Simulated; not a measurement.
## Germanium: pressure against volume, fitted and tested on a withheld row

System: Germanium, 2 Ge in the cell, space group Fd-3m. From the study “Grüneisen parameters and expansion of Ge (Germanium, Fd-3m)”.

Method: DFT PBEsol, scalar-relativistic, plane waves, PAW. Settings shared by all rows: cutoff 420 eV, 16×16×16 k-mesh, Methfessel-Paxton occupations, smearing width 0.2 eV, search for lower states off, PAW set soft 2. This functional closes the gap of a crystal that is a semiconductor, so the runs use smearing; on a Γ-centred mesh partly filled states at the band edge can then soften the optical modes and make the results hang on the k-mesh, which was not tested here. The gap is near zero in part of this series and the runs use smearing, so partly filled states at the band edge can make or hide a soft mode on these k-meshes; denser meshes were not tried.

Each row is one run; the cell is scaled evenly and the fractional positions agree within 0.0002.

The table, with one value held back (times on 8 threads of Arm Neoverse V2, shared host):

| volume (Å³/atom) | pressure (GPa) | time |
| --- | --- | --- |
| 22.169 | 2.200 | 0.95 s |
| 22.512 | ? | 0.83 s |
| 23.198 | -0.964 | 1.7 s |
| 23.541 | -1.850 | 1.3 s |
| 23.998 | -2.917 | 0.95 s |

Fit the rows given and predict the pressure at volume = 22.512 Å³/atom.

**Law.** The bulk modulus is B = −dP/d ln V, and it changes with volume, so the pressure is fitted as a parabola in u = ln(V/23.198). In symbols, P = c0 + c1 u + c2 u², with pressure in GPa.

**Fit.** Least squares on 4 rows gives c0 = -0.96281, c1 = -62.791 and c2 = 152.431.

| volume (Å³/atom) | u | computed | fit | computed − fit |
| --- | --- | --- | --- | --- |
| 22.169 | -0.045371 | 2.200 | 2.1999 | 0.0001 |
| 23.198 | 0 | -0.964 | -0.9628 | -0.0012 |
| 23.541 | 0.014678 | -1.850 | -1.8516 | 0.0016 |
| 23.998 | 0.033904 | -2.917 | -2.9165 | -0.0005 |

At V = 23.198, where u = 0, the slope gives B = −dP/d ln V = 62.8 GPa. The fit crosses zero pressure at u = -0.0148, V = 22.86 Å³/atom.

**Prediction.** At volume = 22.512 Å³/atom, u = -0.030018, so the law predicts 1.0594 GPa. The computed value is 1.052 GPa, 0.0074 below the prediction (0.7 % of it). The row lies between fitted rows, so this is an interpolation.

[Hosts, paths, dates, database ids (printed as entryN), source tags and the programs' standing remarks are cut or masked in the printed files.]

[A step with changed settings may run another functional than the one named; its input shows which.]
